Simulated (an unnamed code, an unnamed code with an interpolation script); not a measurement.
Planning a run of the unnamed code on LiTaO3 (R3c). The input:

```yaml
crystal:
  lattice:
    - [2.577, 1.4878316437, 4.5943333333]
    - [-2.577, 1.4878316437, 4.5943333333]
    - [0.0, -2.9756632874, 4.5943333333]
  atoms:
    - { symbol: Li, position: [0.2808, 0.2808, 0.2808] }
    - { symbol: Li, position: [0.7808, 0.7808, 0.7808] }
    - { symbol: Ta, position: [0.0009, 0.0009, 0.0009] }
    - { symbol: Ta, position: [0.5009, 0.5009, 0.5009] }
    - { symbol: O, position: [0.11927, 0.3637, 0.72643] }
    - { symbol: O, position: [0.72643, 0.11927, 0.3637] }
    - { symbol: O, position: [0.3637, 0.72643, 0.11927] }
    - { symbol: O, position: [0.22643, 0.8637, 0.61927] }
    - { symbol: O, position: [0.8637, 0.61927, 0.22643] }
    - { symbol: O, position: [0.61927, 0.22643, 0.8637] }
kpoints:
  mp_grid: { grid: [4, 4, 4] }
hamiltonian:
  xc: lda
  pseudopotentials: { kind: paw, paw: { folder: soft_1 }, xc_functional: pbe }
scf:
  occupations: { method: fixed }
  n_extra_bands: 56
output:
  wannier:
    kmesh: [4, 4, 4]
    projections: [{ species: O, l: p, shell: 2 }, { species: Ta, l: d, shell: 5 }]
    minimise: true
    write_hr: true
    seedname: w
    conv_tol: 1.0e-06
    max_iter: 20000
    stability_check: false
    disentanglement:
      window: [2.13, 18.88]
      frozen_window: [2.13, 14.02]
      conv_tol: 1.0e-08
```

```sh
dft run input.yaml --threads 3 --pin off --max-ram 92160MiB --backend cuda --events-out ev --progress --plain --runs-dir out --devices 1 --max-vram 13GiB
```

**Question.** Estimate wall time and host memory on 1 × NVIDIA H100 80GB HBM3 (shared by 6 runs) with 3 threads of AMD EPYC 7R13 (Zen 3), shared host.

It took 58 s; on shared hardware allow 29 s to 1.9 min. Peak host memory was 1.0 GiB.

[Paths, hosts, dates, memory and timing lines, banners, echoed tables and standing remarks are left out of the program output.]

[Logs are printed without paths, hosts, clocks, repeated set-up lines and the standing remarks that a program may print on its own settings, such as how far it seeks lower states.]

[Runs of the session that timed out or met a known fault of the program may be left out.]

[Hosts, paths, dates, database ids (printed as entryN), source tags and the programs' standing remarks are cut or masked in the printed files.]
